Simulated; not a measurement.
An input for the program (VAg3O4 (C2/c)):

```yaml
crystal:
  lattice:
    - [5.08835, -2.48935, 0.0]
    - [5.08835, 2.48935, 0.0]
    - [-4.4278563185, 0.0, 9.2053392351]
  atoms:
    - { symbol: V, position: [0.53616, 0.46384, 0.25] }
    - { symbol: V, position: [0.46384, 0.53616, 0.75] }
    - { symbol: Ag, position: [0.21932, 0.30098, 0.40231] }
    - { symbol: Ag, position: [0.69902, 0.78068, 0.09769] }
    - { symbol: Ag, position: [0.78068, 0.69902, 0.59769] }
    - { symbol: Ag, position: [0.30098, 0.21932, 0.90231] }
    - { symbol: Ag, position: [0.0, 0.0, 0.0] }
    - { symbol: Ag, position: [0.0, 0.0, 0.5] }
    - { symbol: O, position: [0.85462, 0.38242, 0.21073] }
    - { symbol: O, position: [0.61758, 0.14538, 0.28927] }
    - { symbol: O, position: [0.14538, 0.61758, 0.78927] }
    - { symbol: O, position: [0.38242, 0.85462, 0.71073] }
    - { symbol: O, position: [0.24073, 0.57213, 0.1027] }
    - { symbol: O, position: [0.42787, 0.75927, 0.3973] }
    - { symbol: O, position: [0.75927, 0.42787, 0.8973] }
    - { symbol: O, position: [0.57213, 0.24073, 0.6027] }
kpoints:
  mp_grid: { grid: [4, 4, 2] }
  band_path:
    path:
      - [0.0, 0.0, 0.0]
      - [-0.32367949, 0.32367949, 0.0]
      - [-0.67632051, -0.32367949, 0.0]
      - [-0.5, -0.5, 0.0]
      - [-0.5, -0.5, 0.5]
      - [-0.70813895, -0.29186105, 0.5]
      - [-0.29186105, 0.29186105, 0.5]
      - [0.0, 0.0, 0.5]
      - [-0.291311541, 0.291311541, 0.0]
      - [-0.097103847, 0.097103847, 0.0]
      - [-0.161839745, 0.161839745, 0.0]
    npoints: 1
hamiltonian:
  xc: hse06
scf:
  occupations: { method: fixed }
  n_extra_bands: 9
output:
  eigenvalues: true
```

```sh
dft run input.yaml --threads 24 --pin off --max-ram 82944MiB --backend cuda --events-out ev --progress --plain --runs-dir out --devices 1 --max-vram 78GiB
```

Q: Estimate wall time and host memory on 1 × NVIDIA GB200 (shared by 2 runs) with 24 threads of Arm Neoverse V2, shared host.

It took 19 s; on shared hardware allow 9.5 s to 38 s. Peak host memory was 2.4 GiB. The sizes that set the cost: 4553 plane waves a state, 14 irreducible k points and 22 SCF cycles.

Exact exchange couples every pair of k points and filled bands, so it costs far more than a semilocal run.

[Paths, hosts, dates, memory and timing lines, banners, echoed tables and standing remarks are left out of the program output.]

[Logs are printed without paths, hosts, clocks, repeated set-up lines and the standing remarks that a program may print on its own settings, such as how far it seeks lower states.]

[Runs of the session that timed out or met a known fault of the program may be left out.]

[Cells called generated may have been cut or substituted from an entry of the Crystallography Open Database or the Materials Project.]

[Hosts, paths, dates, database ids (printed as entryN), source tags and the programs' standing remarks are cut or masked in the printed files.]
